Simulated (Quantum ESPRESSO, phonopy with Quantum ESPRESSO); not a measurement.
# Phonon transport in BP (F-43m) with pw.x and phono3py, part 5 of 5

Wanted: κ(T) of BP with its sensitivity to mesh, solver and scattering.

Quantum ESPRESSO 7.5; DFT PBE, scalar-relativistic, plane waves, GBRV ultrasoft pseudopotentials.

So far. Step 4 (Ground state at this cell): On a basis chosen for the relaxed cell the pressure is 0.053 GPa, small enough for phonons. Step 5 (Born charges and dielectric tensor): The Born charges sum to zero within 0.0021 e; the rest is removed before use. Acoustic frequencies in this log differ from zero by the error of the sum rule, which ph.x does not impose.

### Step 6. A displaced supercell

One atom (for the harmonic constants) or a pair of atoms (for the cubic ones) is moved by a few hundredths of an ångström; the forces on all atoms give a column of force constants. The threshold is tight because the forces are small.

System of this step: BP. The cell holds 54 atoms: 27 B and 27 P. Its edges and angles: a = 9.644 Å, b = 9.644 Å, c = 9.644 Å, α = 60.0°, β = 60.0°, γ = 60.0°. It derives from BP, repeated 3×3×3.

The input, disp-00001.in:

```
&control
   calculation = 'scf'
   prefix = 'x'
   outdir = './tmp'
   pseudo_dir = './pseudo'
   tprnfor = .true.
   disk_io = 'none'
/
&system
   ibrav = 0
   nat = 54
   ntyp = 2
   ecutwfc = 40.0
   ecutrho = 240.0
   occupations = 'fixed'
   nbnd = 110
/
&electrons
   conv_thr = 1.0d-11
   mixing_beta = 0.7
   electron_maxstep = 100
/
ATOMIC_SPECIES
 B      10.8100  B.upf
 P      30.9738  P.upf
CELL_PARAMETERS angstrom
     0.000000000    6.819000000    6.819000000
     6.819000000    0.000000000    6.819000000
     6.819000000    6.819000000    0.000000000
ATOMIC_POSITIONS crystal
 B      0.002073931   0.000000000   0.000000000
 B      0.333333333   0.000000000   0.000000000
 B      0.666666667   0.000000000   0.000000000
 B      0.000000000   0.333333333   0.000000000
 B      0.333333333   0.333333333   0.000000000
 B      0.666666667   0.333333333   0.000000000
 B      0.000000000   0.666666667   0.000000000
 B      0.333333333   0.666666667   0.000000000
 B      0.666666667   0.666666667   0.000000000
 B      0.000000000   0.000000000   0.333333333
 B      0.333333333   0.000000000   0.333333333
 B      0.666666667   0.000000000   0.333333333
 B      0.000000000   0.333333333   0.333333333
 B      0.333333333   0.333333333   0.333333333
 B      0.666666667   0.333333333   0.333333333
 B      0.000000000   0.666666667   0.333333333
 B      0.333333333   0.666666667   0.333333333
 B      0.666666667   0.666666667   0.333333333
 B      0.000000000   0.000000000   0.666666667
 B      0.333333333   0.000000000   0.666666667
 B      0.666666667   0.000000000   0.666666667
 B      0.000000000   0.333333333   0.666666667
 B      0.333333333   0.333333333   0.666666667
 B      0.666666667   0.333333333   0.666666667
 B      0.000000000   0.666666667   0.666666667
 B      0.333333333   0.666666667   0.666666667
 B      0.666666667   0.666666667   0.666666667
 P      0.083333333   0.083333333   0.083333333
 P      0.416666667   0.083333333   0.083333333
 P      0.750000000   0.083333333   0.083333333
 P      0.083333333   0.416666667   0.083333333
 P      0.416666667   0.416666667   0.083333333
 P      0.750000000   0.416666667   0.083333333
 P      0.083333333   0.750000000   0.083333333
 P      0.416666667   0.750000000   0.083333333
 P      0.750000000   0.750000000   0.083333333
 P      0.083333333   0.083333333   0.416666667
 P      0.416666667   0.083333333   0.416666667
 P      0.750000000   0.083333333   0.416666667
 P      0.083333333   0.416666667   0.416666667
 P      0.416666667   0.416666667   0.416666667
 P      0.750000000   0.416666667   0.416666667
 P      0.083333333   0.750000000   0.416666667
 P      0.416666667   0.750000000   0.416666667
 P      0.750000000   0.750000000   0.416666667
 P      0.083333333   0.083333333   0.750000000
 P      0.416666667   0.083333333   0.750000000
 P      0.750000000   0.083333333   0.750000000
 P      0.083333333   0.416666667   0.750000000
 P      0.416666667   0.416666667   0.750000000
 P      0.750000000   0.416666667   0.750000000
 P      0.083333333   0.750000000   0.750000000
 P      0.416666667   0.750000000   0.750000000
 P      0.750000000   0.750000000   0.750000000
K_POINTS automatic
 3 3 3 0 0 0
```

The run is started by

```console
$ OMP_NUM_THREADS=1 mpirun -n 4 pw.x -nk 4 -in disp-00001.in > disp-00001.out
```

What it wrote:

```text
[banner, memory and clock lines left out]
Program PWSCF v.7.5

     Message from routine setup:
     using ibrav=0 with symmetry is DISCOURAGED, use correct ibrav instead

     G-vector sticks info

     bravais-lattice index     =            0
     lattice parameter (alat)  =      18.2236  a.u.
     unit-cell volume          =    4279.4570 (a.u.)^3
     number of atoms/cell      =           54
     number of atomic types    =            2
     number of electrons       =       216.00
     number of Kohn-Sham states=          110
     kinetic-energy cutoff     =      40.0000  Ry
     charge density cutoff     =     240.0000  Ry
     scf convergence threshold =      1.0E-11
     mixing beta               =       0.7000
     number of iterations used =            8  plain     mixing
     Exchange-correlation=  SLA  PW   PBX  PBC
                           (   1   4   3   4   0   0   0)

     celldm(1)=  18.223616  celldm(2)=   0.000000  celldm(3)=   0.000000
     celldm(4)=   0.000000  celldm(5)=   0.000000  celldm(6)=   0.000000

     crystal axes: (cart. coord. in units of alat)
               a(1) = (   0.000000   0.707107   0.707107 )
               a(2) = (   0.707107   0.000000   0.707107 )
               a(3) = (   0.707107   0.707107   0.000000 )

     reciprocal axes: (cart. coord. in units 2 pi/alat)
               b(1) = ( -0.707107  0.707107  0.707107 )
               b(2) = (  0.707107 -0.707107  0.707107 )
               b(3) = (  0.707107  0.707107 -0.707107 )

     PseudoPot. # 1 for B  read from file:
     ./pseudo/B.upf
     Pseudo is Ultrasoft + core correction, Zval =  3.0
     Using radial grid of  781 points,  4 beta functions with:
                l(1) =   0
                l(2) =   0
                l(3) =   1
                l(4) =   1
     Q(r) pseudized with  8 coefficients,  rinner =    1.100   1.100   1.100

     PseudoPot. # 2 for P  read from file:
     ./pseudo/P.upf
     Pseudo is Ultrasoft + core correction, Zval =  5.0
     Using radial grid of  903 points,  6 beta functions with:
                l(1) =   0
                l(2) =   0
                l(3) =   1
                l(4) =   1
                l(5) =   2
                l(6) =   2
     Q(r) pseudized with  8 coefficients,  rinner =    1.300   1.300   1.300
                                                       1.300   1.300

     atomic species   valence    mass     pseudopotential
     B                 3.00    10.81000     B ( 1.00)
     P                 5.00    30.97380     P ( 1.00)

      2 Sym. Ops. (no inversion) found

   Cartesian axes

     site n.     atom                  positions (alat units)
         1        B      tau(   1) = (   0.0000000   0.0014665   0.0014665  )
         2        B      tau(   2) = (   0.0000000   0.2357023   0.2357023  )
         3        B      tau(   3) = (   0.0000000   0.4714045   0.4714045  )
         4        B      tau(   4) = (   0.2357023   0.0000000   0.2357023  )
         5        B      tau(   5) = (   0.2357023   0.2357023   0.4714045  )
         6        B      tau(   6) = (   0.2357023   0.4714045   0.7071068  )
         7        B      tau(   7) = (   0.4714045   0.0000000   0.4714045  )
         8        B      tau(   8) = (   0.4714045   0.2357023   0.7071068  )
         9        B      tau(   9) = (   0.4714045   0.4714045   0.9428090  )
        10        B      tau(  10) = (   0.2357023   0.2357023   0.0000000  )
[...]
23        B      tau(  23) = (   0.7071068   0.7071068   0.4714045  )
        24        B      tau(  24) = (   0.7071068   0.9428090   0.7071068  )
        25        B      tau(  25) = (   0.9428090   0.4714045   0.4714045  )
        26        B      tau(  26) = (   0.9428090   0.7071068   0.7071068  )
        27        B      tau(  27) = (   0.9428090   0.9428090   0.9428090  )
        28        P      tau(  28) = (   0.1178511   0.1178511   0.1178511  )
        29        P      tau(  29) = (   0.1178511   0.3535534   0.3535534  )
        30        P      tau(  30) = (   0.1178511   0.5892557   0.5892557  )
        31        P      tau(  31) = (   0.3535534   0.1178511   0.3535534  )
        32        P      tau(  32) = (   0.3535534   0.3535534   0.5892557  )
        33        P      tau(  33) = (   0.3535534   0.5892557   0.8249579  )
        34        P      tau(  34) = (   0.5892557   0.1178511   0.5892557  )
        35        P      tau(  35) = (   0.5892557   0.3535534   0.8249579  )
        36        P      tau(  36) = (   0.5892557   0.5892557   1.0606602  )
        37        P      tau(  37) = (   0.3535534   0.3535534   0.1178511  )
[...]
50        P      tau(  50) = (   0.8249579   0.8249579   0.5892557  )
        51        P      tau(  51) = (   0.8249579   1.0606602   0.8249579  )
        52        P      tau(  52) = (   1.0606602   0.5892557   0.5892557  )
        53        P      tau(  53) = (   1.0606602   0.8249579   0.8249579  )
        54        P      tau(  54) = (   1.0606602   1.0606602   1.0606602  )

     number of k points=    10
                       cart. coord. in units 2pi/alat
        k(    1) = (   0.0000000   0.0000000   0.0000000), wk =   0.0740741
        k(    2) = (   0.2357023   0.2357023  -0.2357023), wk =   0.2962963
[...]
Davidson diagonalization with overlap
     ethr =  3.05E-10,  avg # of iterations =  6.0

     total energy              =    -593.28267592 Ry
     estimated scf accuracy    <       0.00000305 Ry

     iteration # 11     ecut=    40.00 Ry     beta= 0.70
     Davidson diagonalization with overlap
     ethr =  3.05E-10,  avg # of iterations =  4.7

     total energy              =    -593.28267614 Ry
     estimated scf accuracy    <       0.00000028 Ry

     iteration # 12     ecut=    40.00 Ry     beta= 0.70
     Davidson diagonalization with overlap
     ethr =  1.31E-10,  avg # of iterations =  5.3

     total energy              =    -593.28267616 Ry
     estimated scf accuracy    <       0.00000005 Ry

     iteration # 13     ecut=    40.00 Ry     beta= 0.70
     Davidson diagonalization with overlap
     ethr =  2.37E-11,  avg # of iterations =  4.1

     total energy              =    -593.28267618 Ry
     estimated scf accuracy    <          8.0E-10 Ry

     iteration # 14     ecut=    40.00 Ry     beta= 0.70
     Davidson diagonalization with overlap
     ethr =  3.70E-13,  avg # of iterations = 14.9

     total energy              =    -593.28267618 Ry
     estimated scf accuracy    <          6.1E-10 Ry

     iteration # 15     ecut=    40.00 Ry     beta= 0.70
     Davidson diagonalization with overlap
     ethr =  2.82E-13,  avg # of iterations =  1.3

     total energy              =    -593.28267618 Ry
     estimated scf accuracy    <          2.5E-10 Ry

     iteration # 16     ecut=    40.00 Ry     beta= 0.70
     Davidson diagonalization with overlap
     ethr =  1.14E-13,  avg # of iterations =  1.5

     total energy              =    -593.28267618 Ry
     estimated scf accuracy    <          1.1E-10 Ry

     iteration # 17     ecut=    40.00 Ry     beta= 0.70
     Davidson diagonalization with overlap
     ethr =  1.00E-13,  avg # of iterations =  2.4

     End of self-consistent calculation

          k = 0.0000 0.0000 0.0000 ( 18197 PWs)   bands (ev):

    -6.2616  -4.3637  -4.3575  -4.3568  -4.3568  -4.3568  -4.3568  -4.3561
    -4.3502  -3.6899  -3.6847  -3.6847  -3.6847  -3.6846  -3.6795  -1.8807
    -1.8697  -1.8692  -1.8686  -1.8686  -1.8683  -1.8683  -1.8679  -1.8679
    -1.8673  -1.8669  -1.8561   1.3326   1.3402   1.3406   1.3408   1.3415
     1.3422   1.3422   1.3430   1.3436   1.3439   1.3443   1.3518   2.4368
     2.4401   2.4431   2.4431   2.4431   2.4431   2.4460   2.4491   2.8469
     2.8479   2.8517   2.8526   2.8530   2.8534   2.8534   2.8538   2.8543
     2.8551   2.8590   2.8599   3.5531   3.5576   3.5587   3.5588   3.5598
     3.5644   5.6635   5.6715   5.6722   5.6726   5.6729   5.6730   5.6730
     5.6730   5.6733   5.6737   5.6744   5.6819   6.0955   6.1003   6.1040
[...]
7.7039   9.1375   9.1432   9.1490  10.5375  10.5445

          k = 0.2357 0.2357-0.2357 ( 18306 PWs)   bands (ev):

[...]
8.1708   8.1784   8.7891   8.7975  10.9055  10.9121

          k = 0.4714 0.0000-0.0000 ( 18278 PWs)   bands (ev):

[...]
8.2292   8.2316   8.2328   8.2342  10.4205  11.0838

          k =-0.0000-0.4714 0.4714 ( 18258 PWs)   bands (ev):

[...]
7.6079   7.9221   7.9223   8.8061  10.7610  11.7350

          k =-0.2357 0.2357 0.2357 ( 18306 PWs)   bands (ev):

[...]
8.1710   8.1753   8.7888   8.7935  10.9066  10.9097

          k = 0.2357 0.2357 0.2357 ( 18306 PWs)   bands (ev):

[...]
8.1737   8.1781   8.7929   8.7978  10.9090  10.9101

          k =-0.0000 0.4714 0.0000 ( 18278 PWs)   bands (ev):

[...]
8.2256   8.2314   8.2320   8.2391  10.4206  11.0838

          k =-0.0000-0.4714-0.4714 ( 18258 PWs)   bands (ev):

[...]
7.6079   7.9178   7.9266   8.8060  10.7612  11.7325

          k =-0.4714-0.0000-0.4714 ( 18258 PWs)   bands (ev):

[...]
7.6106   7.9182   7.9233   8.8097  10.7626  11.7321

          k = 0.4714 0.0000-0.4714 ( 18258 PWs)   bands (ev):

[...]
4.8232   5.0255   5.0282   5.0296   5.0328   5.1388   5.1414   5.1714
     5.1728   5.1737   5.1744   5.1822   5.2825   5.2835   5.2852   5.2872
     5.8440   5.8453   5.8913   5.8962   6.0990   6.1036   6.2704   6.2728
     6.3803   6.3822   6.3833   6.3902   6.5394   6.8879   6.8922   6.8935
     6.8957   7.1079   7.1132   7.2292   7.4746   7.4812   7.5583   7.5650
     7.6054   7.9210   7.9262   8.8023  10.7597  11.7313

     highest occupied, lowest unoccupied level (ev):     9.1490   10.4205

!    total energy              =    -593.28267618 Ry
     estimated scf accuracy    <          1.1E-12 Ry

     The total energy is the sum of the following terms:
     one-electron contribution =     180.54349646 Ry
     hartree contribution      =      34.35865312 Ry
     xc contribution           =    -242.63525549 Ry
     ewald contribution        =    -565.54957026 Ry

     convergence has been achieved in  17 iterations

     Forces acting on atoms (cartesian axes, Ry/au):

     atom    1 type  1   force =    -0.00040277   -0.01052520   -0.01052520
     atom    2 type  1   force =     0.00027792    0.00037752    0.00037752
     atom    3 type  1   force =    -0.00027477    0.00036146    0.00036146
     atom    4 type  1   force =     0.00006004   -0.00024055    0.00003563
     atom    5 type  1   force =    -0.00000014    0.00002737    0.00002721
     atom    6 type  1   force =    -0.00005879    0.00003168   -0.00023825
     atom    7 type  1   force =     0.00033375   -0.00051790    0.00030999
     atom    8 type  1   force =    -0.00033790    0.00031006   -0.00051390
     atom    9 type  1   force =    -0.00000020    0.00002727    0.00002727
     atom   10 type  1   force =     0.00006004    0.00003563   -0.00024055
[...]
atom   50 type  2   force =     0.00000013   -0.00001623   -0.00001677
     atom   51 type  2   force =     0.00006174    0.00002440   -0.00001396
     atom   52 type  2   force =    -0.00008536   -0.00001892   -0.00001892
     atom   53 type  2   force =     0.00008381   -0.00001853   -0.00001853
     atom   54 type  2   force =     0.00000017   -0.00002176   -0.00002176

     Total force =     0.017375     Total SCF correction =     0.000003
     Message from routine punch:
     Nothing written, as per user request (disk_io='none')
```

Elapsed: 11 min, on 4 MPI ranks of Arm Neoverse V2, shared host.

Numbers from this step:

- gap on the k-mesh: 1.272 eV

At this level the gap is 1.27 eV on the k-mesh of the self-consistent run, which can miss the band edges.

### Step 7. Harmonic constants from the forces

This step: DFT PBE, scalar-relativistic, plane waves, GBRV ultrasoft pseudopotentials (phonopy with Quantum ESPRESSO 4.10.0 / 7.5).

Wall time 11 min (8 threads).

This step gave:

```yaml
point_group: -43m
highest_frequency: 806 cm⁻¹
debye_temperature_from_the_second_moment: 1079 K
lowest_frequency_on_the_path: 0 cm⁻¹
zero_point_energy: 0.2004 eV/cell
gamma_frequencies: 0, 0, 0, 800.6, 800.6, 800.6 cm⁻¹ (negative: imaginary)
```

Phonopy, LO-TO term from ph.x's tensors. Phonon branches along the path, in cm⁻¹:

| point | branch 1 | branch 2 | branch 3 | branch 4 | branch 5 | branch 6 |
| --- | --- | --- | --- | --- | --- | --- |
| Γ | 0 | 0 | 0 | 801 | 801 | 805 |
| halfway | 238 | 238 | 363 | 750 | 750 | 802 |
| X | 311 | 311 | 522 | 688 | 688 | 779 |
| halfway | 310 | 340 | 508 | 683 | 692 | 778 |
| U | 304 | 398 | 471 | 671 | 703 | 779 |
| jump to K | 304 | 398 | 471 | 671 | 703 | 779 |
| halfway | 213 | 269 | 370 | 755 | 765 | 784 |
| Γ | 0 | 0 | 0 | 801 | 801 | 805 |
| halfway | 177 | 177 | 347 | 776 | 776 | 788 |
| L | 226 | 226 | 501 | 753 | 754 | 754 |
| halfway | 282 | 345 | 475 | 694 | 729 | 775 |
| W | 351 | 400 | 446 | 677 | 692 | 774 |
| halfway | 331 | 345 | 495 | 683 | 690 | 777 |
| X | 311 | 311 | 522 | 688 | 688 | 779 |

The phonon branches as a text plot (rows in cm⁻¹):

```
    789 |**************************************      ************
    756 |    ***              ***            ********
    722 |       ***        *****                    *****
    688 |          ***********                        ***********
    655 |                 *
    621 |
    588 |
    554 |
    521 |          *****                                      ***
    487 |         *     ***                     *******      *
    453 |                  *                   *       ******
    420 |       **         *****             **          *
    386 |                ** **  *                      ** ***
    353 |     **       **                   *         *  *****
    319 |          ********   ** **                  * **    ****
    285 |    *  ***        ***  *          *          *
    252 |     **              **                  ****
    218 |                       *****          *****
    185 |  ***                           ** ***
    151 |                        ****      *
    118 |  **                      ***   **
     84 | *                          *  *
     50 |                            *  *
     17 |*                            **
         Γ           X  U|K            Γ         L        W     X
```

The modes has structure finer than the step of the table below, so its rows give means over 25 cm⁻¹, whole bins alone (the curve runs from -10 to 840 cm⁻¹). Peaks (cm⁻¹: height): B 776.0: 0.0452; P 305.5: 0.0132, 460.6: 0.0137, 776.0: 0.00683.

Phonopy on the run's constants, 21x21x21 mesh, Gaussian sigma 6.1 cm⁻¹. Table of modes by wavenumber; means over each step; values in 1/cm⁻¹/cell:

| wavenumber (cm⁻¹) | B | P |
| --- | --- | --- |
| 25 | 4.8e-6 | 1.8e-5 |
| 50 | 3.4e-5 | 9.8e-5 |
| 75 | 9.9e-5 | 2.9e-4 |
| 100 | 1.4e-4 | 4.1e-4 |
| 125 | 2.6e-4 | 7.7e-4 |
| 150 | 4.0e-4 | 0.00121 |
| 175 | 6.2e-4 | 0.00196 |
| 200 | 9.7e-4 | 0.00317 |
| 225 | 0.00179 | 0.00612 |
| 250 | 0.00228 | 0.00824 |
| 275 | 0.00255 | 0.00992 |
| 300 | 0.00278 | 0.0120 |
| 325 | 0.00197 | 0.00953 |
| 350 | 0.00122 | 0.00645 |
| 375 | 0.00105 | 0.00593 |
| 400 | 9.2e-4 | 0.00554 |
| 425 | 5.7e-4 | 0.00433 |
| 450 | 7.1e-4 | 0.0109 |
| 475 | 4.8e-4 | 0.0103 |
| 500 | 1.0e-4 | 0.00338 |
| 525 | 6.1e-6 | 3.7e-4 |
| 550 | 0 | 6.6e-7 |
| 575 | 0 | 0 |
| 600 | 0 | 0 |
| 625 | 0 | 0 |
| 650 | 1.9e-4 | 6.8e-6 |
| 675 | 0.00957 | 7.0e-4 |
| 700 | 0.0165 | 0.00285 |
| 725 | 0.0171 | 0.00384 |
| 750 | 0.0154 | 0.00403 |
| 775 | 0.0326 | 0.00543 |
| 800 | 0.00950 | 0.00208 |
| 825 | 1.6e-4 | 4.6e-5 |

Harmonic. Thermo, by row:

| T (K) | F_vib (meV/atom) | S (J/mol-atom/K) | C_V (J/mol-atom/K) |
| --- | --- | --- | --- |
| 0 | 100.2 | 0 | 0 |
| 50 | 100.2 | 0.108 | 0.4 |
| 100 | 99.95 | 1.086 | 3.027 |
| 150 | 98.93 | 2.946 | 6.383 |
| 200 | 96.82 | 5.23 | 9.606 |
| 250 | 93.48 | 7.688 | 12.45 |
| 300 | 88.85 | 10.17 | 14.78 |
| 350 | 82.95 | 12.6 | 16.64 |
| 400 | 75.82 | 14.91 | 18.09 |
| 450 | 67.51 | 17.11 | 19.23 |
| 500 | 58.1 | 19.19 | 20.12 |
| 550 | 47.65 | 21.14 | 20.84 |
| 600 | 36.21 | 22.98 | 21.41 |
| 650 | 23.85 | 24.71 | 21.87 |
| 700 | 10.62 | 26.35 | 22.25 |
| 750 | -3.44 | 27.89 | 22.57 |
| 800 | -18.28 | 29.36 | 22.84 |
| 850 | -33.86 | 30.75 | 23.06 |
| 900 | -50.14 | 32.07 | 23.25 |
| 950 | -67.09 | 33.34 | 23.42 |
| 1000 | -84.68 | 34.54 | 23.56 |

No LO-TO term. The modes at Γ (shares of kinetic energy by element, %):

| mode | frequency (cm⁻¹) | symmetry | B % | P % |
| --- | --- | --- | --- | --- |
| 1 | 0.0 | T2 | 26 | 74 |
| 2 | 0.0 | T2 | 26 | 74 |
| 3 | 0.0 | T2 | 26 | 74 |
| 4 | 800.6 | T2 | 74 | 26 |
| 5 | 800.6 | T2 | 74 | 26 |
| 6 | 800.6 | T2 | 74 | 26 |

Displacements in mode 5 (800.6 cm⁻¹), the largest set to 1:
```
B1   0.00  1.00  0.40
P2   0.00 -0.35 -0.14
```

No mode is imaginary beyond numerical noise along the path.

The time given is that of the 2 pw.x runs on displaced cells behind this step.

### Step 8. Outcome

```yaml
kappa_at_300_k: not obtained
```

In words: The third-order batch did not finish on sound settings.

[Logs are printed without paths, hosts, clocks, repeated set-up lines and the standing remarks that a program may print on its own settings, such as how far it seeks lower states.]

[Hosts, paths, dates, database ids (printed as entryN), source tags and the programs' standing remarks are cut or masked in the printed files.]

[A step with changed settings may run another functional than the one named; its input shows which.]

[Of the runs on displaced cells, only some may be shown.]
